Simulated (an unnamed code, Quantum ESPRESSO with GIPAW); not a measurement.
# C_Q, η_Q and the second-order shift of 39K in K3SbS4

A plane-wave PAW calculation (PBEsol, the unnamed code) gives this electric field gradient, in 10²¹ V/m² and Cartesian axes, at one K site of K3SbS4 (atom 2; KS8; site symmetry -42m):

```
      1.2390        0.0000        0.0000
      0.0000        1.2390        0.0000
      0.0000        0.0000       -2.4780
```

39K has spin 3/2, Q = 0.0603 barn and |γ|/2π = 1.9893 MHz/T. The cell is the I-43m form of a database entry, atoms relaxed, static and at 0 K, with no spin-orbit coupling beside its heavy atoms. 

**Task.** Find C_Q, η_Q and ν_Q, and the shift and width of the central transition under fast MAS at 14.1 T and 16.4 T.

1. The tensor is symmetric and traceless. Its eigenvalues, ordered by size, are V_xx = 1.2390, V_yy = 1.2390 and V_zz = -2.4780.

2. η_Q = (V_xx − V_yy)/V_zz = 0.000.

3. C_Q = eQV_zz/h. One unit of 10²¹ V/m² with one barn gives 24.18 MHz, so C_Q = 24.18 × 0.0603 × −2.4780 = -3.613 MHz. A spectrum shows its size, not its sign.

4. ν_Q = 3C_Q/[2I(2I−1)] = 1.807 MHz in size, and P_Q = |C_Q|√(1 + η²/3) = 3.613 MHz.

5. The resonances lie at ν0 = 28.05 and 32.63 MHz, so ν_Q/ν0 is 0.064 at most and second order holds. The centre of gravity moves by δ_Q = −(3/40)(P_Q/ν0)² F × 10⁶ ppm, with F = [I(I+1) − 3/4]/[I²(2I−1)²] = 0.3333: -415 ppm at 14.1 T and -307 ppm at 16.4 T.

6. Summing the second-order term over orientations gives a full width of 889 ppm (25 kHz) and 657 ppm (21 kHz). In ppm both fall as 1/B²: (14.1/16.4)² = 0.739. The spinning rate must pass the static width for this shape to show cleanly.

Run time: 5.8 s on 4 threads of Arm Neoverse N1, shared host (unnamed code, SCF and fields at the nuclei, PBEsol, K3SbS4, 8 atoms, k-mesh 7×7×7, cutoff 420 eV).

[Banner, clock, file and message-heading lines were taken out of the pw.x and gipaw.x logs.]

[Logs are printed without paths, hosts, clocks, repeated set-up lines and the standing remarks that a program may print on its own settings, such as how far it seeks lower states.]

[Hosts, paths, dates, database ids (printed as entryN), source tags and the programs' standing remarks are cut or masked in the printed files.]

[This study's Quantum ESPRESSO runs used a patched development version (8.0dev).]
